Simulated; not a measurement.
# Collinear magnetic orders of TlFe2Se2

A self-consistent run ends on one state, which hangs on the start. Several orders of TlFe2Se2 are therefore started and their energies compared.

Main program and level: unnamed code; PBEsol with U = 4.5 eV on Fe d; plane-wave spin-polarised DFT, collinear, PAW, self-consistent single point; PAW set soft_1.

In doubt: warnings of the run leave room for a lower electronic state (step 3), so energies may not be the lowest and differences between runs may mislead.

## Step 1: The structure

It takes space group I4/mmm (No. 139, tetragonal). The conventional cell has a = 3.703 Å, b = 3.703 Å, c = 15.388 Å, α = 90.00°, β = 90.00°, γ = 90.00°. Nearest to Tl lie 8 Se at 3.42 Å and 4 Tl at 3.70 Å. Fe has 4 Se at 2.48 Å and 4 Fe at 2.62 Å nearest. Nearest to Se lie 4 Fe at 2.48 Å and 4 Tl at 3.42 Å. Farther neighbours and most contacts between anions are not listed.

As a file:

```cif
data_structure
_symmetry_space_group_name_H-M 'I4/mmm'
_symmetry_Int_Tables_number 139
_cell_length_a 3.7027
_cell_length_b 3.7027
_cell_length_c 15.3885
_cell_angle_alpha 90.000
_cell_angle_beta 90.000
_cell_angle_gamma 90.000
_cell_volume 210.97
loop_
_atom_site_label
_atom_site_type_symbol
_atom_site_symmetry_multiplicity
_atom_site_Wyckoff_symbol
_atom_site_fract_x
_atom_site_fract_y
_atom_site_fract_z
_atom_site_occupancy
Tl1 Tl 2 a 0.00000 0.00000 0.00000 1
Fe1 Fe 4 d 0.00000 0.50000 0.25000 1
Se1 Se 4 e 0.50000 0.50000 0.14270 1
```

## Step 2: Run 1 (ferro ++)

The first start has every moment pointing the same way.

Contents of input.yaml:

```yaml
crystal:
  lattice:
    - [-1.851346, 1.851346, 7.694233]
    - [1.851346, -1.851346, 7.694233]
    - [1.851346, 1.851346, -7.694233]
  atoms:
    - { symbol: Tl, position: [0.0, 0.0, 0.0] }
    - { symbol: Fe, position: [0.75, 0.25, 0.5], spin: 4.0 }
    - { symbol: Fe, position: [0.25, 0.75, 0.5], spin: 4.0 }
    - { symbol: Se, position: [0.642695, 0.642695, 0.0] }
    - { symbol: Se, position: [0.357305, 0.357305, 0.0] }
magnetization:
  spin_polarized: true
kpoints:
  mp_grid: { grid: [10, 10, 10] }
hamiltonian:
  xc: pbesol
  hubbard:
    sites: [{ species: Fe, l: d, u_eff: 4.5 }]
    projectors: ortho-atomic
  pseudopotentials: { kind: paw, paw: { folder: soft_1 }, xc_functional: pbe }
scf:
  occupations: { method: fermi_dirac, width: 0.05 }
checkpoint:
  write: ground.run
  compress: false
  write_wavefunctions: false
  write_every: 100000
```

Command:

```bash
$ dft run input.yaml --threads 4 --pin off --max-ram 8192MiB --backend cpu --events-out ev --progress --plain --runs-dir out
```

Numbers of over 12 decimals in the logs are rounded to 6 here.

What it wrote:

```text
basis.fft_grid_basis auto: the FFT boxes are laid along the combinations [[1, 0, 1], [0, 1, 1], [0, 0, 1]] of the cell's own vectors, 3.703, 3.703 and 8.127 Å long. The dense box has 25×25×60 points. Along the cell's own vectors, as sized, it would have 60×60×60, 5.76 times as many. Of the 16 symmetry operations that the crystal satisfies within crystal.symmetry.tolerance (time reversal apart; of a slab, those that k [...]
Engine: dft, aarch64-unknown-linux-gnu
Pseudopotentials: kind: paw
Pseudopotential: Tl, paw, valence charge 13, recommended cutoff 420 eV (normal), soft_1/Tl.paw
Pseudopotential: Fe, paw, valence charge 16, recommended cutoff 420 eV (normal), soft_1/Fe.paw
Pseudopotential: Se, paw, valence charge 16, recommended cutoff 420 eV (normal), soft_1/Se.paw
Functional definition: PBEsol
  exchange = pbesol_x
  correlation = pbesol_c
Crystal: 5 atoms, lattice volume = 105.487 Å³
Basis set: ecut = 420 eV, 2077 PW (Γ), FFT grids on a1+a3, a2+a3, a3
Bands: 51, of which v1, the nominal top of the filled ones, is band 39 counted from 1 (38 counted from 0)
Symmetry: 16 space group operations
Space group: I4/mmm (ITA 139), of the structure as read, at distance tolerance 4.7e-5 Å
Magnetic group: BNS 139.531 (UNI 1191), of the structure as read, at distance tolerance 4.7e-5 Å
k-points: 102 of 1000
Non-local potential: Tl, projectors of the file, l = 0: 2, l = 1: 2, l = 2: 2, l = 3: 1
Non-local potential: Fe, projectors of the file, l = 0: 3, l = 1: 2, l = 2: 3, l = 3: 1
Non-local potential: Se, projectors of the file, l = 0: 2, l = 1: 2, l = 2: 3, l = 3: 1
PAW form: soft (Blöchl's): semilocal exchange-correlation on the pseudo side does not see the compensation charge
PAW frozen core: Tl, regenerated for the run's functional, and the local potential with it (the file was generated under x = pbe(κ = 0.804, μ = 0.219515), c = pbe(β = 0.066725))
PAW frozen core: Fe, regenerated for the run's functional, and the local potential with it (the file was generated under x = pbe(κ = 0.804, μ = 0.219515), c = pbe(β = 0.066725))
PAW frozen core: Se, regenerated for the run's functional, and the local potential with it (the file was generated under x = pbe(κ = 0.804, μ = 0.219515), c = pbe(β = 0.066725))
PAW one-centre angular grid: Tl, 590 points (default); XC on 64 Gauss nodes
PAW one-centre angular grid: Fe, 590 points (default); XC on 64 Gauss nodes
PAW one-centre angular grid: Se, 590 points (default); XC on 64 Gauss nodes
Initial density: superposition of atomic densities (chi_scale 0.1, normalization cell, long waves kept (reshape's long-wave potential 0.32 eV rms))
Starting moments: Σ|m| = 8 μB on 2 of 5 sites
Initial wavefunctions: pseudopotential atomic-orbital guess
Functional: x = pbesol(κ = 0.804, μ = 0.123457), c = pbesol(β = 0.046)
SCF iter   1: F=—  HF=-31039.346378 eV  |F-HF|=—  |Δ(HF+E_count)|=         —  Δρ=6.69e-2 (↑2.23e-2 ↓6.69e-2)  dr2=7.26e0  dr2_m=1.29e0  M=6.385 μB ∫|m|=6.469 μB  β_m=0.30  ethr=3.10e-3  ⟨swp⟩=6.6  Hψ=37208  notcnv=0  defer=18
preconditioner: auto → Kerker (q_TF=auto, 2.589 Å⁻¹)  [metal: Δε(μ)=0.017 eV  Ē_g=11.549 eV  σ=0.050 eV  W_gap=0.08  n_scr=34 (ndim 8)  ℏωp=23.1 eV  f_vac=0.001  D(μ)=2.54/eV (n_scr^D=12)]
spin=Collinear: Kerker preconditioning applied to the charge; magnetization (m = ρ↑ − ρ↓) channel mixes plain (no charge-response kernel on spin).
SCF iter   2: F=—  HF=-31039.090559 eV  |F-HF|=—  |Δ(HF+E_count)|=   2.56e-1  Δρ=2.42e-2 (↑2.21e-2 ↓2.42e-2)  dr2=1.33e0  dr2_m=3.19e-1  M=6.785 μB ∫|m|=6.936 μB  β_m=0.30  ethr=3.10e-3  ⟨swp⟩=2.8  Hψ=16547  notcnv=0  defer=809
SCF iter   3: F=—  HF=-31039.151512 eV  |F-HF|=—  |Δ(HF+E_count)|=   6.10e-2  Δρ=1.78e-2 (↑1.48e-2 ↓1.78e-2)  dr2=6.16e-1  dr2_m=1.64e-1  M=6.849 μB ∫|m|=7.004 μB  β_m=0.30  ethr=1.73e-3  ⟨swp⟩=2.0  Hψ=12306  notcnv=0  defer=798
SCF iter   4: F=—  HF=-31039.160827 eV  |F-HF|=—  |Δ(HF+E_count)|=   9.31e-3  Δρ=9.77e-3 (↑9.77e-3 ↓7.59e-3)  dr2=1.04e-1  dr2_m=5.68e-2  M=6.998 μB ∫|m|=7.162 μB  β_m=1.00  ethr=7.99e-4  ⟨swp⟩=2.9  Hψ=18064  notcnv=0  defer=831
SCF iter   5: F=—  HF=-31039.316797 eV  |F-HF|=—  |Δ(HF+E_count)|=   1.56e-1  Δρ=4.44e-3 (↑2.20e-3 ↓4.44e-3)  dr2=3.21e-2  dr2_m=4.65e-3  M=6.990 μB ∫|m|=7.179 μB  β_m=0.30  ethr=1.35e-4  ⟨swp⟩=2.1  Hψ=17706  notcnv=0  defer=831
SCF iter   6: F=—  HF=-31039.398758 eV  |F-HF|=—  |Δ(HF+E_count)|=   8.20e-2  Δρ=3.99e-3 (↑2.48e-3 ↓3.99e-3)  dr2=8.02e-3  dr2_m=8.26e-3  M=6.988 μB ∫|m|=7.156 μB  β_m=0.30  ethr=4.16e-5  ⟨swp⟩=2.0  Hψ=19450  notcnv=0  defer=858
Mixer restart at iter 6: flushing history
spin-set hold released at iteration 6 (site moments contracting): the magnetisation degrees of freedom join the quasi-Newton model from the next iteration; the mixer history was flushed
SCF iter   7: F=—  HF=-31039.472613 eV  |F-HF|=—  |Δ(HF+E_count)|=   7.39e-2  Δρ=5.47e-3 (↑1.83e-3 ↓5.47e-3)  dr2=1.35e-2  dr2_m=1.12e-2  M=6.983 μB ∫|m|=7.129 μB  β_m=0.65  ethr=1.04e-5  ⟨swp⟩=2.0  Hψ=14445  notcnv=0  defer=858
SCF iter   8: F=—  HF=-31039.656773 eV  |F-HF|=—  |Δ(HF+E_count)|=   1.84e-1  Δρ=5.98e-3 (↑2.18e-3 ↓5.98e-3)  dr2=1.23e-2  dr2_m=1.32e-2  M=6.954 μB ∫|m|=7.055 μB  β_m=0.66  ethr=1.04e-5  ⟨swp⟩=2.1  Hψ=19962  notcnv=0  defer=856
SCF iter   9: F=—  HF=-31039.791442 eV  |F-HF|=—  |Δ(HF+E_count)|=   1.35e-1  Δρ=8.45e-3 (↑1.22e-3 ↓8.45e-3)  dr2=6.86e-2  dr2_m=1.59e-2  M=6.825 μB ∫|m|=6.893 μB  β_m=0.81  ethr=1.04e-5  ⟨swp⟩=2.1  Hψ=20427  notcnv=0  defer=857
[...]
SCF iter  16: F=—  HF=-31040.119873 eV  |F-HF|=—  |Δ(HF+E_count)|=   9.20e-4  Δρ=5.81e-4 (↑1.18e-4 ↓5.81e-4)  dr2=2.83e-4  dr2_m=7.85e-5  M=6.676 μB ∫|m|=6.740 μB  β_m=0.80  ethr=1.04e-5  ⟨swp⟩=2.0  Hψ=15939  notcnv=0  defer=858
SCF iter  17: F=—  HF=-31040.120127 eV  |F-HF|=—  |Δ(HF+E_count)|=   2.54e-4  Δρ=7.02e-4 (↑9.56e-5 ↓7.02e-4)  dr2=5.89e-4  dr2_m=1.22e-4  M=6.686 μB ∫|m|=6.750 μB  β_m=0.80  ethr=3.67e-7  ⟨swp⟩=2.0  Hψ=17901  notcnv=0  defer=858
SCF iter  18: F=—  HF=-31040.120569 eV  |F-HF|=—  |Δ(HF+E_count)|=   4.42e-4  Δρ=8.15e-5 (↑3.11e-5 ↓8.15e-5)  dr2=2.38e-5  dr2_m=2.00e-6  M=6.680 μB ∫|m|=6.744 μB  β_m=0.75  ethr=3.67e-7  ⟨swp⟩=2.1  Hψ=17198  notcnv=0  defer=859
SCF iter  19: F=—  HF=-31040.120569 eV  |F-HF|=—  |Δ(HF+E_count)|=   2.11e-7  Δρ=6.05e-5 (↑1.74e-5 ↓6.05e-5)  dr2=8.68e-6  dr2_m=6.23e-7  M=6.681 μB ∫|m|=6.745 μB  β_m=0.87  ethr=3.09e-8  ⟨swp⟩=2.1  Hψ=12788  notcnv=0  defer=859
SCF iter  20: F=—  HF=-31040.120569 eV  |F-HF|=—  |Δ(HF+E_count)|=   2.96e-7  Δρ=1.11e-5 (↑4.49e-6 ↓1.11e-5)  dr2=3.51e-7  dr2_m=2.50e-8  M=6.681 μB ∫|m|=6.745 μB  β_m=0.94  ethr=1.13e-8  ⟨swp⟩=2.0  Hψ=11015  notcnv=0  defer=859
SCF iter  21: F=-31040.120569 eV  HF=-31040.120569 eV  |F-HF|=1.25e-8  |Δ(HF+E_count)|=   3.09e-8  Δρ=3.46e-6 (↑1.69e-6 ↓3.46e-6)  dr2=2.94e-8  dr2_m=2.52e-9  M=6.681 μB ∫|m|=6.745 μB  ethr=1.30e-10  ⟨swp⟩=1.5  Hψ=27635  notcnv=0
SCF 1 converged in 21 iterations: F = -31040.120569 eV  dr2 = 2.94e-8
  greatest PAW one-centre occupation: 1.002 electrons in one spin orbital (limit 2), on the Fe atom at site 2 (counted from 0), in its partial waves of l = 1
Symmetry: 4 space group operations
k-points: 282 of 1000
Initial density: read from a saved state, or passed on in memory by an earlier SCF of this step, an earlier step, the calling program or the single point that the run made first
Starting moments: Σ|m| = 8 μB on 2 of 5 sites; this step starts from the density that it was given
Initial wavefunctions: those read from a saved state, or passed on in memory by an earlier step or the calling program
iter 1 solved again at ethr=3.82e-11 eV; its pass at ethr=1.30e-6 eV (dr2=2.94e-8 eV) is discarded
SCF iter   1: F=—  HF=-31040.120569 eV  |F-HF|=—  |Δ(HF+E_count)|=         —  Δρ=3.47e-6 (↑1.70e-6 ↓3.47e-6)  dr2=2.94e-8  dr2_m=2.53e-9  M=6.681 μB ∫|m|=6.745 μB  ethr=3.82e-11  ⟨swp⟩=1.0  Hψ=128331  notcnv=0
preconditioner: auto → Kerker (q_TF=auto, 2.589 Å⁻¹)  [metal: Δε(μ)=0.021 eV  Ē_g=11.281 eV  σ=0.050 eV  W_gap=0.10  n_scr=34 (ndim 8)  ℏωp=23.1 eV  f_vac=0.013  D(μ)=1.61/eV (n_scr^D=4)]
spin=Collinear: Kerker preconditioning applied to the charge; magnetization (m = ρ↑ − ρ↓) channel mixes plain (no charge-response kernel on spin).
SCF iter   2: F=—  HF=-31040.120569 eV  |F-HF|=—  |Δ(HF+E_count)|=   2.49e-8  Δρ=5.43e-6 (↑3.76e-6 ↓5.43e-6)  dr2=1.18e-7  dr2_m=1.60e-9  M=6.681 μB ∫|m|=6.745 μB  β_m=0.30  ethr=3.82e-11  ⟨swp⟩=1.0  Hψ=98137  notcnv=0
SCF iter   3: F=-31040.120569 eV  HF=-31040.120569 eV  |F-HF|=1.83e-8  |Δ(HF+E_count)|=   1.95e-8  Δρ=1.51e-6 (↑1.40e-6 ↓1.51e-6)  dr2=2.11e-8  dr2_m=1.65e-10  M=6.681 μB ∫|m|=6.745 μB  ethr=3.82e-11  ⟨swp⟩=1.0  Hψ=77711  notcnv=0
SCF 2 converged in 3 iterations: F = -31040.120569 eV  dr2 = 2.11e-8
SCF converged after 21 iterations
Magnetization: 6.6806 μB (41.8403 up, 35.1597 down)
Absolute magnetization: 6.7456 μB (∫|ρ↑−ρ↓|, with the PAW one-centre terms)
Spin contamination: 0.1406 ħ² per cell (⟨S²⟩ above its minimum at these occupations)
Per-site moments (μB) at R_I (Å): [(0.036177, 1.409565), (3.034719, 1.023311), (3.034719, 1.023311), (0.048845, 1.023311), (0.048845, 1.023311)]
Free energy (F): -31040.120569 eV
Harris-Foulkes:  -31040.120569 eV  (|F-HF|=1.25e-8)
Internal energy: -31040.107564 eV  (E = F + TS)
E sigma→0 (E₀):  -31040.114067 eV
Entropy (-TS):   -0.013005 eV (-2.601 meV/atom)
Fermi energy:    10.613200 eV
--- Per-component energies (eV) ---
  E_band       = -1389.255473
  E_kinetic    = 1145.280347
  E_local      = -14098.578824  (includes V_loc(G=0)·N_el)
  E_nonlocal   = 211.960003
  E_hartree    = 6619.601872
  E_xc         = -571.317762
  E_vxc        = -584.485968  (∫ρ·V_xc dr)
  E_hubbard    = 3.045611  (on-site DFT+U / exact-exchange correction)
  E_vhub       = -24.012232  (the Hubbard potential's part of the band-sum identity)
  E_paw        = -16919.596821  (= ΣΔE_a)
  E_vpaw       = -1278.615893  (= ΣTr[D̂ρ^β])
  E_aug_tail   = -0.002658  (compensation charges beyond the density's cutoff)
  E_ewald      = -7432.912973
  E_core_change = 2.413640  (= ΣΔE_core)
  E_smearing   = -0.013005  (= −TS)
  E_closure    = -0.000000  (closes the sum)
  Σ components = -31040.120569   (vs F -31040.120569, Δ=0.00e0)
Occupation matrices written to <dir>
```

Run time: 53 s. Hardware: 4 threads of Arm Neoverse V2, shared host; peak memory 2.3 GiB.

Site moment by atom:

```
atom  site moment (μB)
 Tl1              0.04
 Fe2              3.03
 Fe3              3.03
 Se4              0.05
 Se5              0.05
```

The run ends ferromagnetic, with moments up to 3.03 μB.

## Step 3: Order 2, typed as antiferro +−

Opposed moments come next; the k mesh has the same density, so that energies compare.

The shells start from the occupation matrices of the lowest run so far, in the hope that the orders share one orbital state.

Contents of input.yaml:

```yaml
crystal:
  lattice:
    - [-1.851346, 1.851346, 7.694233]
    - [1.851346, -1.851346, 7.694233]
    - [1.851346, 1.851346, -7.694233]
  atoms:
    - { symbol: Tl, position: [0.0, 0.0, 0.0] }
    - { symbol: Fe, position: [0.75, 0.25, 0.5], spin: 4.0 }
    - { symbol: Fe, position: [0.25, 0.75, 0.5], spin: -4.0 }
    - { symbol: Se, position: [0.642695, 0.642695, 0.0] }
    - { symbol: Se, position: [0.357305, 0.357305, 0.0] }
magnetization:
  spin_polarized: true
kpoints:
  mp_grid: { grid: [10, 10, 10] }
hamiltonian:
  xc: pbesol
  hubbard:
    occupation_matrices:
      a1_more:
        matrix:
          - [0.9811, 0.0, 0.0, 0.0, 0.0]
          - [0.0, 0.9806, 0.0, 0.0, 0.0]
          - [0.0, 0.0, 0.9806, 0.0, 0.0]
          - [0.0, 0.0, 0.0, 0.9909, 0.0]
          - [0.0, 0.0, 0.0, 0.0, 0.9811]
      a1_less:
        matrix:
          - [0.8757, 0.0, 0.0, 0.0, 0.0]
          - [0.0, 0.1065, 0.0, 0.0, 0.0]
          - [0.0, 0.0, 0.1065, 0.0, 0.0]
          - [0.0, 0.0, 0.0, 0.0627, 0.0]
          - [0.0, 0.0, 0.0, 0.0, 0.6239]
      a2_more:
        matrix:
          - [0.9811, 0.0, 0.0, 0.0, 0.0]
          - [0.0, 0.9806, 0.0, 0.0, 0.0]
          - [0.0, 0.0, 0.9806, 0.0, 0.0]
          - [0.0, 0.0, 0.0, 0.9909, 0.0]
          - [0.0, 0.0, 0.0, 0.0, 0.9811]
      a2_less:
        matrix:
          - [0.8757, 0.0, 0.0, 0.0, 0.0]
          - [0.0, 0.1065, 0.0, 0.0, 0.0]
          - [0.0, 0.0, 0.1065, 0.0, 0.0]
          - [0.0, 0.0, 0.0, 0.0627, 0.0]
          - [0.0, 0.0, 0.0, 0.0, 0.6239]
    sites:
      - { site: 1, l: d, u_eff: 4.5, starting_ns: [{ spin: up, occupation_matrix: a1_more }, { spin: down, occupation_matrix: a1_less }] }
      - { site: 2, l: d, u_eff: 4.5, starting_ns: [{ spin: up, occupation_matrix: a2_less }, { spin: down, occupation_matrix: a2_more }] }
    projectors: ortho-atomic
  pseudopotentials: { kind: paw, paw: { folder: soft_1 }, xc_functional: pbe }
scf:
  occupations: { method: fermi_dirac, width: 0.05 }
  lower_state_search: "off"
checkpoint:
  write: ground.run
  compress: false
  write_wavefunctions: false
  write_every: 100000
```

What it wrote:

```text
[...]
Crystal: 5 atoms, lattice volume = 105.487 Å³
Basis set: ecut = 420 eV, 2077 PW (Γ), FFT grids on a1+a3, a2+a3, a3
Bands: 51, of which v1, the nominal top of the filled ones, is band 39 counted from 1 (38 counted from 0)
Symmetry: 8 space group operations
[...]
k-points: 102 of 1000 (time reversal used)
[...]
Starting moments: Σ|m| = 8 μB on 2 of 5 sites
Starting magnetic order: antiferromagnet; an inversion exchanges its spin sublattices: spin-degenerate at every k-point
[...]
SCF iter   1: F=—  HF=-31041.338961 eV  |F-HF|=—  |Δ(HF+E_count)|=         —  Δρ=8.25e-2 (↑8.25e-2 ↓8.25e-2)  dr2=1.59e1  dr2_m=3.64e0  M=-0.000 μB ∫|m|=5.789 μB  β_m=0.30  ethr=3.10e-3  ⟨swp⟩=5.9  Hψ=36640  notcnv=0  defer=70
[...]
SCF iter  19: F=-31039.878289 eV  HF=-31039.878290 eV  |F-HF|=5.39e-8  |Δ(HF+E_count)|=   1.65e-7  Δρ=6.31e-6 (↑3.08e-6 ↓6.31e-6)  dr2=7.11e-8  dr2_m=6.87e-9  M=-0.000 μB ∫|m|=6.342 μB  ethr=1.30e-10  ⟨swp⟩=2.0  Hψ=27098  notcnv=0
The SCF converged. Along the directions that its mixing steps explored, a Ritz value of the dielectric operator 1 − χ₀K read negative at each of the last 4 readings (its real part and the size of its imaginary part sum to between -1.5 and -1.4).
SCF 1 converged in 19 iterations: F = -31039.878289 eV  dr2 = 7.11e-8
[...]
No search for a lower state was made along the close's negative reading: the deck asks for none (scf.lower_state_search: off) (following: asked_to_warn; scf.lower_state_search in the input reference).
SCF converged after 19 iterations
Magnetization: -0.0002 μB (38.4999 up, 38.5001 down)
Absolute magnetization: 6.3445 μB (∫|ρ↑−ρ↓|, with the PAW one-centre terms)
[...]
Per-site moments (μB) at R_I (Å): [(-1.7309674897806511e-6, 1.409565), (2.861779, 1.023311), (-2.861898, 1.023311), (-7.573824524582474e-6, 1.023311), (-7.573824524218904e-6, 1.023311)]
Free energy (F): -31039.878289 eV
[...]
Internal energy: -31039.846835 eV  (E = F + TS)
E sigma→0 (E₀):  -31039.862562 eV
Entropy (-TS):   -0.031454 eV (-6.291 meV/atom)
Fermi energy:    10.606775 eV
[...]
--- Specified on-site occupations, and those of the state reported ---
  electrons in the specified blocks: 13.3792 specified, 13.4522 found
  site 1 (l=d) ↓: largest change of an orbital's occupation 0.0651; electrons 1.7753 specified, 1.8740 found; spectral distance 0.0761
  site 2 (l=d) ↑: largest change of an orbital's occupation 0.0651; electrons 1.7753 specified, 1.8739 found; spectral distance 0.0760
[...]
Occupation matrices written to <dir>
```

It took 41 s on 4 threads; peak memory 1.1 GiB.

Site moment by atom:

```
atom  site moment (μB)
 Tl1              0.00
 Fe2              2.86
 Fe3             -2.86
 Se4              0.00
 Se5              0.00
```

The run ends antiferromagnetic, with moments up to 2.86 μB, 48.5 meV an atom above the first run in free energy.

## Step 4: Run 3 (antiferro q=(0,0,1/2) +−+−)

Wavevectors q are in fractions of the reciprocal vectors of the first cell as typed.

To compare like with like, the orbital state of the lowest run so far is carried over.

The cell is doubled to 10 atoms to hold this order.

input.yaml, as its differences from that of step 3:

```diff
@@ -4,9 +4,14 @@
     - [1.851346, -1.851346, 7.694233]
-    - [1.851346, 1.851346, -7.694233]
+    - [3.702692, 3.702692, -15.388466]
   atoms:
     - { symbol: Tl, position: [0.0, 0.0, 0.0] }
-    - { symbol: Fe, position: [0.75, 0.25, 0.5], spin: 4.0 }
-    - { symbol: Fe, position: [0.25, 0.75, 0.5], spin: -4.0 }
+    - { symbol: Tl, position: [0.0, 0.0, 0.5] }
+    - { symbol: Fe, position: [0.75, 0.25, 0.25], spin: 4.0 }
+    - { symbol: Fe, position: [0.75, 0.25, 0.75], spin: -4.0 }
+    - { symbol: Fe, position: [0.25, 0.75, 0.25], spin: 4.0 }
+    - { symbol: Fe, position: [0.25, 0.75, 0.75], spin: -4.0 }
     - { symbol: Se, position: [0.642695, 0.642695, 0.0] }
+    - { symbol: Se, position: [0.642695, 0.642695, 0.5] }
     - { symbol: Se, position: [0.357305, 0.357305, 0.0] }
+    - { symbol: Se, position: [0.357305, 0.357305, 0.5] }
 magnetization:
@@ -14,3 +19,3 @@
 kpoints:
-  mp_grid: { grid: [10, 10, 10] }
+  mp_grid: { grid: [10, 10, 5] }
 hamiltonian:
@@ -48,4 +53,6 @@
     sites:
-      - { site: 1, l: d, u_eff: 4.5, starting_ns: [{ spin: up, occupation_matrix: a1_more }, { spin: down, occupation_matrix: a1_less }] }
-      - { site: 2, l: d, u_eff: 4.5, starting_ns: [{ spin: up, occupation_matrix: a2_less }, { spin: down, occupation_matrix: a2_more }] }
+      - { site: 2, l: d, u_eff: 4.5, starting_ns: [{ spin: up, occupation_matrix: a1_more }, { spin: down, occupation_matrix: a1_less }] }
+      - { site: 3, l: d, u_eff: 4.5, starting_ns: [{ spin: up, occupation_matrix: a1_less }, { spin: down, occupation_matrix: a1_more }] }
+      - { site: 4, l: d, u_eff: 4.5, starting_ns: [{ spin: up, occupation_matrix: a2_more }, { spin: down, occupation_matrix: a2_less }] }
+      - { site: 5, l: d, u_eff: 4.5, starting_ns: [{ spin: up, occupation_matrix: a2_less }, { spin: down, occupation_matrix: a2_more }] }
     projectors: ortho-atomic
```

What it wrote:

```text
[...]
Crystal: 10 atoms, lattice volume = 210.975 Å³
Basis set: ecut = 420 eV, 4149 PW (Γ), FFT grids on a1+a2+a3, a2, −a1+a2
Bands: 102, of which v1, the nominal top of the filled ones, is band 77 counted from 1 (76 counted from 0)
Symmetry: 8 space group operations
[...]
k-points: 93 of 500
[...]
Starting moments: Σ|m| = 16 μB on 4 of 10 sites
[...]
Free energy (F): -62080.212209 eV
[...]
Internal energy: -62080.191101 eV  (E = F + TS)
E sigma→0 (E₀):  -62080.201655 eV
Entropy (-TS):   -0.021108 eV (-2.111 meV/atom)
Fermi energy:    10.543343 eV
[...]
--- Specified on-site occupations, and those of the state reported ---
  electrons in the specified blocks: 26.7584 specified, 26.7693 found
[...]
Occupation matrices written to <dir>
[key lines of the parts left out:]
SCF converged after 17 iterations
Magnetization: 0.0000 μB (77.0000 up, 77.0000 down)
```

The job ended after 52 s (4 threads; peak memory 2.9 GiB; 3.4 min of CPU time).

Site moment by atom:

```
atom  site moment (μB)
 Tl1              0.00
 Tl2              0.00
 Fe3              2.98
 Fe4             -2.98
 Fe5              2.98
 Fe6             -2.98
 Se7              0.00
 Se8              0.00
 Se9              0.00
Se10              0.00
```

The run ends antiferromagnetic, with moments up to 2.98 μB, 2.89 meV an atom above the first run in free energy.

(Continued in part 2 of 2.)

[Logs and program files are shortened in this print: banners, set-up blocks, solver, clock and traceback lines can be left out without a mark of their own.]

[Logs are printed without paths, hosts, clocks, repeated set-up lines and the standing remarks that a program may print on its own settings, such as how far it seeks lower states.]

[Hosts, paths, dates, database ids (printed as entryN), source tags and the programs' standing remarks are cut or masked in the printed files.]

[Where a cell is said to come from a database of computed structures, the database is the Materials Project.]
